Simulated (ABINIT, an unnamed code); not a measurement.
Two runs on LiH (Fm-3m).

The database entry behind the starting cell differs from later determinations by our own check (the deuteride, about 0.2 % short), so it need not match the best structure at ambient conditions.

The structure is cubic, space group Fm-3m (No. 225). Conventional cell: a = 4.074 Å, b = 4.074 Å, c = 4.074 Å, α = 90.00°, β = 90.00°, γ = 90.00°. Nearest to Li lie 6 H at 2.04 Å. H has 6 Li at 2.04 Å nearest. Farther neighbours are not listed.

```
Li H
1.0
     0.00000    2.03675    2.03675
     2.03675    0.00000    2.03675
     2.03675    2.03675    0.00000
Li H
1 1
Direct
  0.00000 0.00000 0.00000
  0.50000 0.50000 0.50000
```

The cell and positions come from the Crystallography Open Database and are kept as given unless a step says otherwise.

The first (ABINIT, G0W0 on PBE, norm-conserving files, 8×8×8 mesh, 127 bands, screening to 283 eV, Godby-Needs plasmon pole) moved the gap on the mesh from 3.02 eV to 4.97 eV.

Question: What gap does the second give (ABINIT, G0W0 on PBE, norm-conserving files, 8×8×8 mesh, 127 bands, screening to 283 eV, Hybertsen-Louie plasmon pole)?

4.94 eV, that is −0.04 eV from the first. These two treatments agree here; that need not hold for other pole counts or grids.

In the G0W0 run levels were corrected at 2 k points alone, so a gap called «on the mesh» is the least over those, and an edge elsewhere would be missed.

Measured cost of this study's runs, whether or not they are used above (ABINIT, PBE, LiH, 2 atoms, k-mesh 8×8×8, cutoff 33 Ha), all on 8 MPI ranks of Intel Xeon Platinum 8488C (Sapphire Rapids), shared host:

| run | bands | screening cutoff | frequencies | runs | wall time |
| --- | --- | --- | --- | --- | --- |
| SCF | – | – | – | 1 | 2 s |
| states at fixed density | 316 | – | – | 1 | 5.2 s |
| screening | 127 | 10.4 Ha | plasmon pole | 1 | 60 s |
| G0W0 self-energy | 127 | 10.4 Ha | plasmon pole | 2 | 12 s each |

Each time is that of one step. Some steps read the files of earlier runs, which need not all be listed here.

[Paths, hosts, dates, memory and timing lines, banners, echoed tables and standing remarks are left out of the program output.]

[Logs are printed without paths, hosts, clocks, repeated set-up lines and the standing remarks that a program may print on its own settings, such as how far it seeks lower states.]

[Runs of the session that timed out or met a known fault of the program may be left out.]

[Hosts, paths, dates, database ids (printed as entryN), source tags and the programs' standing remarks are cut or masked in the printed files.]

[G0W0 gaps are taken among the corrected bands and points alone; a level outside them can change the order at an edge.]

[Where the unnamed code stands beside ABINIT at settings called matched, ABINIT's density can come from a denser mesh and the files from another edition; pairs whose starting gaps differed by over 0.03 eV were left out, so agreement reads better than it is.]
